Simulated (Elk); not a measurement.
# Electronic structure of magnetic GdRhPb3

How do the spin channels of GdRhPb3 fill?

Main program and level: Elk 11.2.3 (patched build); LDA (Perdew-Wang); all-electron APW+lo, Dirac cores, scalar-relativistic bands.

### 1. Set-up

Symmetry: I4mm, No. 107, tetragonal system. The conventional cell has a = 4.508 Å, b = 4.508 Å, c = 10.583 Å, α = 90.00°, β = 90.00°, γ = 90.00°. Gd has 12 Pb at 3.32 to 3.56 Å and 5 Rh at 3.57 to 3.68 Å nearest. Pb has 1 Rh at 2.55 Å and 4 Pb at 2.76 Å and 4 Gd at 3.32 Å nearest. Nearest to Pb lie 2 Rh at 2.53 Å and 6 Pb at 2.76 to 3.19 Å and 4 Gd at 3.39 to 3.56 Å. Rh has 5 Pb at 2.53 to 2.55 Å and 5 Gd at 3.57 to 3.68 Å nearest. invented: EuSi3Rh (I4mm) with Pb for Si, Gd for Eu. Farther neighbours are not listed.

The cell is a made-up one and need not be a known phase.

### 2. The magnetic state

Bands and densities of states are read from a converged potential, so the magnetic state comes first.

This is the lowest of the starts that converged (ferro +).

The last three numbers of an atom's line are a seed field in its sphere. It points against the wanted moment and shrinks by the factor reducebf each loop.

Input file elk.in:

```
tasks
  0
  33
  73

xctype
  3

rgkmax
  7.0

nempty
  8

swidth
  0.003

reducebf
  0.6

epsengy
  1e-05

maxscl
  100

lmaxi
  3

spincore
  .true.

spinpol
  .true.

sppath
  './'

avec
  -4.25948992806 4.25948992806 9.99919855009
  4.25948992806 -4.25948992806 9.99919855009
  4.25948992806 4.25948992806 -9.99919855009

atoms
  3
  'Gd.in'
  1
  0.0025952200 0.0025952200 0.0000000000   0.000000 0.000000 -0.375000
  'Pb.in'
  3
  0.4140647300 0.4140647300 0.0000000000   0.000000 0.000000 0.000000
  0.2633481500 0.7633481500 0.5000000000   0.000000 0.000000 0.000000
  0.7633481500 0.2633481500 0.5000000000   0.000000 0.000000 0.000000
  'Rh.in'
  1
  0.6546447500 0.6546447500 0.0000000000   0.000000 0.000000 0.000000

ngridk
  8 8 8

plot3d
  0 0 0
  1 0 0
  0 1 0
  0 0 1
  31 31 31
```

Command:

```
$ OMP_NUM_THREADS=4 elk
```

Numbers of over 12 decimals in the logs are rounded to 6 here.

Log:

```text
Warning(init1): few empty states an atom for a second variation :    8.000000000
 they are its basis, with spin, DFT+U, afieldc (12 by default), in Hartree-Fock and RDMFT; 30 and more for pressures
Warning(gndstate): the lowest level lies among the core levels :   -2.500510589      -2.408562588
 is it the species file's wish, or a core state in the basis a second time?
Warning(gndstate): core states of species 2 leak from the muffin-tin :   0.6291414875E-02

--- INFO.OUT ---
┌─────────────────────────┐
│ Elk code version 11.2.3 │
└─────────────────────────┘

All units are atomic (Hartree, Bohr, etc.)

┌─────────────────────────────────────────────────┐
│ Ground-state run starting from atomic densities │
└─────────────────────────────────────────────────┘

Lattice vectors :
  -4.259489928       4.259489928       9.999198550
   4.259489928      -4.259489928       9.999198550
   4.259489928       4.259489928      -9.999198550

Species : 1 (Gd)
 parameters loaded from : Gd.in
 name : gadolinium
 nuclear charge    :   -64.00000000
 electronic charge :    64.00000000
 atomic mass :    286649.2145
 muffin-tin radius :    2.800000000
 number of radial points in muffin-tin :    697
 inner part over the whole radius :   0.9876862568E-02
 number on inner part of muffin-tin    :    499
 approximate nuclear radius :   0.9600684756E-04
 number of mesh points to nuclear radius :    256
 atomic positions (lattice), magnetic fields (Cartesian) :
  1 :   0.00000000  0.00000000  0.00000000    0.00000000  0.00000000 -0.37500000

Species : 2 (Pb)
 parameters loaded from : Pb.in
 name : lead
 nuclear charge    :   -82.00000000
 electronic charge :    82.00000000
 atomic mass :    377702.4943
 muffin-tin radius :    2.453713366
 number of radial points in muffin-tin :    697
 inner part over the whole radius :   0.9899644119E-02
 number on inner part of muffin-tin    :    499
 approximate nuclear radius :   0.1047603524E-03
 number of mesh points to nuclear radius :    265
 atomic positions (lattice), magnetic fields (Cartesian) :
  1 :   0.41146951  0.41146951  0.00000000    0.00000000  0.00000000  0.00000000
  2 :   0.26075293  0.76075293  0.50000000    0.00000000  0.00000000  0.00000000
  3 :   0.76075293  0.26075293  0.50000000    0.00000000  0.00000000  0.00000000

Species : 3 (Rh)
 parameters loaded from : Rh.in
 name : rhodium
 nuclear charge    :   -45.00000000
 electronic charge :    45.00000000
 atomic mass :    187585.2511
 muffin-tin radius :    2.278448125
 number of radial points in muffin-tin :    597
 inner part over the whole radius :   0.9782965030E-02
 number on inner part of muffin-tin    :    423
 approximate nuclear radius :   0.8524867730E-04
 number of mesh points to nuclear radius :    214
 atomic positions (lattice), magnetic fields (Cartesian) :
  1 :   0.65204953  0.65204953  0.00000000    0.00000000  0.00000000  0.00000000

Total number of atoms per unit cell :    5
Total muffin-tin volume :    327.1422160
 ratio of muffin-tin to unit cell volume :   0.4508127772

Spin treatment :
 spin-polarised
 spin-polarised core states
 global magnetic field (Cartesian) :    0.000000000       0.000000000       0.000000000
 collinear magnetisation in z-direction

Number of Bravais lattice symmetries :   16
Number of crystal symmetries         :    8
Crystal has no inversion symmetry
Complex Hermitian eigensolver will be used

k-point grid :      8     8     8
k-point offset :    0.000000000       0.000000000       0.000000000
k-point set is reduced with full crystal symmetry group
Total number of k-points :      100

Muffin-tin radius times maximum |G+k| :    7.000000000
 using average radius
Maximum |G+k| for APW functions       :    2.813597956
Maximum (1/2)|G+k|²                   :    3.958166730
Maximum |G| for potential and density :    12.00000000
Constant for pseudocharge density :    8
 order of it for each species :   15  15  15
 order of it for pair densities of each species (exact exchange by exxq0 0: 15) :   12   9   7
Radial integration step length :    1

G-vector grid sizes :     45    45    45
Number of G-vectors :    21139

Maximum angular momentum used for
 APW functions            :    8
 outer part of muffin-tin :    6
 inner part of muffin-tin :    3

Number of empty states         :     40
Total number of valence states :    158
Total number of core states    :    278

Third-order local-orbitals added for an l without core states : T
Total number of local-orbitals :     97

Exchange-correlation functional :      3     0     0
 Perdew-Wang/Ceperley-Alder, Phys. Rev. B 45, 13244 (1992)
 gradient requirement :    0
 local density approximation (LDA)

Smearing type :    3
 Fermi-Dirac
Smearing width :   0.3000000000E-02
Effective electronic temperature (K) :    947.3250744

Mixing type :    3
 Broyden mixing, J. Phys. A: Math. Gen. 17, L317 (1984)

Kohn-Sham potential initialised from atomic data

┌──────────────────────────────┐
│ Self-consistent loop started │
└──────────────────────────────┘

┌─────────────────┐
│ Loop number : 1 │
└─────────────────┘

Energies :
 Fermi                       :     0.210858
 sum of occupied eigenvalues :     -48601.530661497
 electron kinetic            :      90335.621320587
 core electron kinetic       :      89558.621202209
 Coulomb                     :     -167626.14895163
 Coulomb potential           :     -136848.73275567
 nuclear-nuclear             :     -6837.1705069628
 electron-nuclear            :     -184876.47770582
 Hartree                     :      24087.499261148
 Madelung                    :     -99201.782573796
 xc potential                :     -2087.9752894654
 xc effective B-field        :    -0.364090
 external B-field            :      0.000000
 exchange                    :     -1479.4514817907
 correlation                 :     -36.564167038806
 electron entropic           :    -0.11217337355916E-01
 total energy                :     -78806.554497213
 (external B-field energy excluded from total)

Density of states at Fermi energy :    398.4438559
 (states/Hartree/unit cell)

Estimated indirect band gap :   0.1486411740E-03
 from k-point 8 to k-point 80
Estimated direct band gap   :   0.1302584243E-02
 at k-point 68

Charges :
 core                        :    278.0000000
 valence                     :    77.00000000
 interstitial                :    9.597384666
 muffin-tins (core leakage)
  species : 1 (Gd)
   atom 1                    :    63.23525431     (  0.5515573946E-05)
  species : 2 (Pb)
   atom 1                    :    79.63001844     (  0.6673822774E-02)
   atom 2                    :    79.64263233     (  0.6675728298E-02)
   atom 3                    :    79.64263233     (  0.6675728298E-02)
  species : 3 (Rh)
   atom 1                    :    43.25207793     ( -0.4889945703E-05)
 total in muffin-tins        :    345.4026153
 total calculated charge     :    354.9788011
 total charge                :    355.0000000
 error                       :   0.2119888337E-01

Moments :
 interstitial                :   0.6432818808E-01
 muffin-tins
  species : 1 (Gd)
   atom 1                    :    5.364979070
  species : 2 (Pb)
   atom 1                    :  -0.5943686939E-02
   atom 2                    :  -0.1997705310E-02
   atom 3                    :  -0.1997705310E-02
  species : 3 (Rh)
   atom 1                    :  -0.3746592232E-03
 total in muffin-tins        :    5.354665314
 total moment                :    5.418993502

[... earlier loops left out ...]

┌──────────────────┐
│ Loop number : 26 │
└──────────────────┘

Energies :
 Fermi                       :     0.375933
 sum of occupied eigenvalues :     -48563.278563612
 electron kinetic            :      90322.502206314
 core electron kinetic       :      89563.027098425
 Coulomb                     :     -167613.63815122
 Coulomb potential           :     -136875.18239551
 nuclear-nuclear             :     -6837.1705069628
 electron-nuclear            :     -184824.79413098
 Hartree                     :      24048.326486716
 Madelung                    :     -99176.046953469
 xc potential                :     -2010.0110882036
 xc effective B-field        :    -0.587286
 external B-field            :      0.000000
 exchange                    :     -1478.1449425375
 correlation                 :     -36.512247337980
 electron entropic           :    -0.31908457253596E-02
 total energy                :     -78805.796325630
 (external B-field energy excluded from total)

Density of states at Fermi energy :    91.79093217
 (states/Hartree/unit cell)

Estimated indirect band gap :   0.3250613830E-03
 from k-point 71 to k-point 8
Estimated direct band gap   :   0.1685905322E-02
 at k-point 60

Charges :
 core                        :    278.0000000
 valence                     :    77.00000000
 interstitial                :    10.11599508
 muffin-tins (core leakage)
  species : 1 (Gd)
   atom 1                    :    62.02435505     (  0.6021194409E-05)
  species : 2 (Pb)
   atom 1                    :    79.86321632     (  0.6291414875E-02)
   atom 2                    :    79.83864460     (  0.6283769635E-02)
   atom 3                    :    79.83864460     (  0.6283769635E-02)
  species : 3 (Rh)
   atom 1                    :    43.31914435     ( -0.4898272142E-05)
 total in muffin-tins        :    344.8840049
 total calculated charge     :    354.9799986
 total charge                :    355.0000000
 error                       :   0.2000136990E-01

Moments :
 interstitial                :   0.6413037428E-01
 muffin-tins
  species : 1 (Gd)
   atom 1                    :    6.758874246
  species : 2 (Pb)
   atom 1                    :  -0.1095996891E-01
   atom 2                    :  -0.1176309102E-01
   atom 3                    :  -0.1176309102E-01
  species : 3 (Rh)
   atom 1                    :  -0.2279155994E-01
 total in muffin-tins        :    6.701596535
 total moment                :    6.765726909

┌──────────────────────────────┐
│ Self-consistent loop stopped │
└──────────────────────────────┘

Warning : the lowest level lies among the core levels :   -2.500510589      -2.408562588

Warning : core states of species 2 leak from the muffin-tin :   0.6291414875E-02

Wrote STATE.OUT
```

It took 9.3 min on 4 threads of Arm Neoverse V2, shared host; peak memory 0.52 GiB.

Spin moment in the muffin-tin sphere by atom:

```
atom  spin moment in the muffin-tin sphere (μB)
 Gd1                                       6.76
 Pb2                                      -0.01
 Pb3                                      -0.01
 Pb4                                      -0.01
 Rh5                                      -0.02
```

Numbers from this step:

```yaml
density_of_states_at_the_fermi_level: 3.373 states/eV/cell
moment_between_the_spheres: 0.06413 μB
magnetization: 6.766 μB
final_state: ferromagnetic
```

### 3. Bands and density of states

The potential is kept. Point names follow a standard table for this cell's lattice and can differ from other conventions. The density of states is interpolated from the levels on the mesh (so its value at the Fermi level can differ from the smeared one of the ground-state run), and the bands are solved anew along a path of special points.

elk.in, as its differences from that of step 2:

```diff
@@ -1,5 +1,5 @@
 tasks
-  0
-  33
-  73
+  10
+  20
+  15
 
@@ -47,3 +47,3 @@
   1
-  0.0025952200 0.0025952200 0.0000000000   0.000000 0.000000 -0.375000
+  0.0025952200 0.0025952200 0.0000000000   0.000000 0.000000 -0.000375
   'Pb.in'
@@ -60,7 +60,14 @@
 
-plot3d
-  0 0 0
-  1 0 0
-  0 1 0
-  0 0 1
-  31 31 31
+wplot
+  300 60 1
+  -0.35000 0.25000
+
+plot1d
+  7 84
+  0.00000000 0.00000000 0.00000000
+  0.00000000 0.00000000 0.50000000
+  0.25000000 0.25000000 0.25000000
+  0.00000000 0.50000000 0.00000000
+  0.00000000 0.00000000 0.00000000
+  0.50000000 0.50000000 -0.50000000
+  0.29536541 0.70463459 -0.29536541
```

Command:

```
$ OMP_NUM_THREADS=4 elk
```

Log:

```text
┌─────────────────────────────────┐
│ Elk code version 11.2.3 started │
└─────────────────────────────────┘

┌───────────────────┐
│ Current task : 10 │
└───────────────────┘
Info(checkmt): changed muffin-tin radius of species 2 (Pb) from   2.8000 to   2.4537
Info(checkmt): changed muffin-tin radius of species 3 (Rh) from   2.6000 to   2.2784

Info(findsymcrys): atomic basis shift (lattice) :
  0.9974047800      0.9974047800       0.000000000
See GEOMETRY.OUT for new atomic positions

Info(writedos):
 Total density of states written to TDOS.OUT

 Partial density of states written to PDOS_Sss_Aaaaa.OUT
 for all species and atoms

 Spin-quantisation axis :    0.000000000       0.000000000       1.000000000

 Eigenvalues of a random matrix symmetrised with the site
 symmetries in the Yₗₘ basis written to ELMIREP.OUT for all
 species and atoms. Degenerate eigenvalues correspond to
 irreducible representations of each site symmetry group

 Interstitial density of states written to IDOS.OUT

 Fermi energy is at zero in plots

 DOS units are states/Hartree/unit cell

┌───────────────────┐
│ Current task : 20 │
└───────────────────┘

Info(bandstr):
 Band structure plot written to BAND.OUT

 Fermi energy is at zero in plot

 Vertex location lines written to BANDLINES.OUT

┌───────────────────┐
│ Current task : 15 │
└───────────────────┘

Warning(init1): few empty states an atom for a second variation :    8.000000000
 they are its basis, with spin, DFT+U, afieldc (12 by default), in Hartree-Fock and RDMFT; 30 and more for pressures

Info(writelsj):
 muffin-tin L, S and J expectation values written to LSJ.OUT

┌──────────────────┐
│ Elk code stopped │
└──────────────────┘
```

Elapsed: 99 s, on 4 threads; peak memory 0.49 GiB.

The electronic bands at the labelled points (eV, zero at the Fermi level; # counts the bands kept):

```
          point  up #17  up #18  up #19  up #20  down #10  down #11  down #12  down #13
              Γ   -1.58    0.66    0.90    0.90     -1.51      0.06      0.06      0.34
        halfway   -1.54   -1.10    0.77    1.06     -1.45     -1.07      0.22      0.28
              X   -1.91   -1.79    1.91    2.60     -1.89     -1.75      0.30      0.31
0.57 of the way   -1.98   -1.79    1.39    2.60     -1.96     -1.76      0.30      0.30
              P   -2.13   -1.79    1.15    2.60     -2.08     -1.77      0.29      0.30
0.53 of the way   -1.47   -0.83    1.06    1.60     -1.40     -0.84      0.26      0.30
              N   -1.16   -0.21    0.59    1.37     -1.07     -0.42      0.08      0.30
        halfway   -1.46   -0.80   -0.01    1.31     -1.46     -0.74     -0.05      0.31
              Γ   -1.58    0.66    0.90    0.90     -1.51      0.06      0.06      0.34
0.46 of the way   -1.53    0.65    0.68    1.15     -1.52      0.24      0.24      0.32
              M   -0.44    0.63    0.75    0.83     -0.33      0.28      0.31      0.32
        halfway   -0.01    0.74    0.91    1.13      0.05      0.21      0.29      0.32
              S   -1.27   -0.30    0.86    1.41     -1.22     -0.38      0.21      0.31
```

The density of states has structure finer than the step of the table below, so its rows give means over 0.5 eV, whole bins alone (the curve runs from -9.52 to 6.75 eV). Peaks (eV: height): up -4.35: 38.5; down 0.33: 32.8; Gd1 f up -4.35: 36.9; Gd1 f down 0.33: 31.2; Pb2 p up -4.84: 0.125, -3.70: 0.147, -3.27: 0.143, -2.39: 0.181.

The density of states by energy, zero at the Fermi level; means over each step; 7 of 8 lines; values in states/eV/cell:

```
energy (eV)       up    down  Gd1 f up  Gd1 f down  Pb2 p up  Pb2 p down  Rh5 d up
       -9.0    0.596   0.595    9.4e-4      5.4e-4    0.0114      0.0114    0.0177
       -8.5    0.583   0.570   0.00158      7.7e-4    0.0100     0.00976    0.0200
       -8.0     1.06    1.05   0.00404     0.00175    0.0171      0.0167    0.0545
       -7.5    0.375   0.421   0.00219      1.0e-3   0.00621     0.00690    0.0212
       -7.0        0       0         0           0         0           0         0
       -6.5        0       0         0           0         0           0         0
       -6.0  0.00323  1.0e-3         0           0    1.8e-4      5.4e-5    2.4e-4
       -5.5    0.413   0.287   0.00927      4.2e-4    0.0292      0.0201    0.0440
       -5.0     1.47    1.24     0.107     0.00217    0.0959      0.0887     0.257
       -4.5     13.9    1.13      12.5     0.00190    0.0645      0.0592     0.274
       -4.0     2.74    1.77      1.07     0.00437    0.0783      0.0868     0.547
       -3.5     2.17    2.05    0.0776     0.00513     0.100       0.100     0.721
       -3.0     1.44    1.61    0.0161     0.00461    0.0641      0.0775     0.721
       -2.5     3.31    3.17    0.0197      0.0121     0.132       0.130      1.87
       -2.0     1.98    2.01    0.0112      0.0165    0.0947      0.0982     0.888
       -1.5     1.82    1.76    0.0114      0.0367    0.0706      0.0760     0.646
       -1.0     1.37    1.43   0.00761      0.0602    0.0537      0.0597     0.363
       -0.5    0.850    1.02   0.00482       0.136    0.0511      0.0561     0.207
        0.0    0.684    2.62   0.00366        1.85    0.0500      0.0580     0.148
        0.5    0.965    12.0   0.00485        11.1    0.0506      0.0436     0.183
        1.0     1.59    1.21   0.00563       0.311    0.0664      0.0480     0.220
        1.5     1.81    1.88   0.00622       0.114    0.0603      0.0819     0.220
        2.0     2.11    1.38   0.00708      0.0479    0.0447      0.0475     0.190
        2.5     2.36    1.91   0.00715      0.0410    0.0500      0.0463     0.141
        3.0     1.68    2.12   0.00686      0.0305    0.0403      0.0512    0.0965
        3.5     1.84    2.03   0.00866      0.0257    0.0642      0.0461    0.0870
        4.0     1.19    1.77   0.00540      0.0199    0.0380      0.0463    0.0523
        4.5     1.47    1.42   0.00863      0.0141    0.0562      0.0380    0.0805
        5.0    0.888    1.50   0.00641      0.0176    0.0352      0.0517    0.0391
        5.5     1.02   0.883   0.00897      0.0116    0.0437      0.0340    0.0678
        6.0     1.60    1.47    0.0151      0.0203    0.0743      0.0619    0.0963
```

### 4. Summary of results

| Property | Result |
| --- | --- |
| state | ferromagnetic |
| largest moment | 6.76 μB |

**Reading.** Right at the Fermi level (the table gives means over its steps) the density of states is 0.68 states/eV a cell for spin up and 1.5 for spin down. Within the window shown, the centres of the Gd1 f states of the two spins lie 4.7 eV apart, a rough measure of the splitting of the spins. The state is the lowest of the starts that converged; no opposed start was among them. These are Kohn–Sham levels without spin–orbit coupling. The f shell is half filled, so the spin-only picture is fair.

[Logs and program files are shortened in this print: banners, set-up blocks, solver, clock and traceback lines can be left out without a mark of their own.]

[Logs are printed without paths, hosts, clocks, repeated set-up lines and the standing remarks that a program may print on its own settings, such as how far it seeks lower states.]

[Hosts, paths, dates, database ids (printed as entryN), source tags and the programs' standing remarks are cut or masked in the printed files.]

[Where a cell is said to come from a database of computed structures, the database is the Materials Project.]
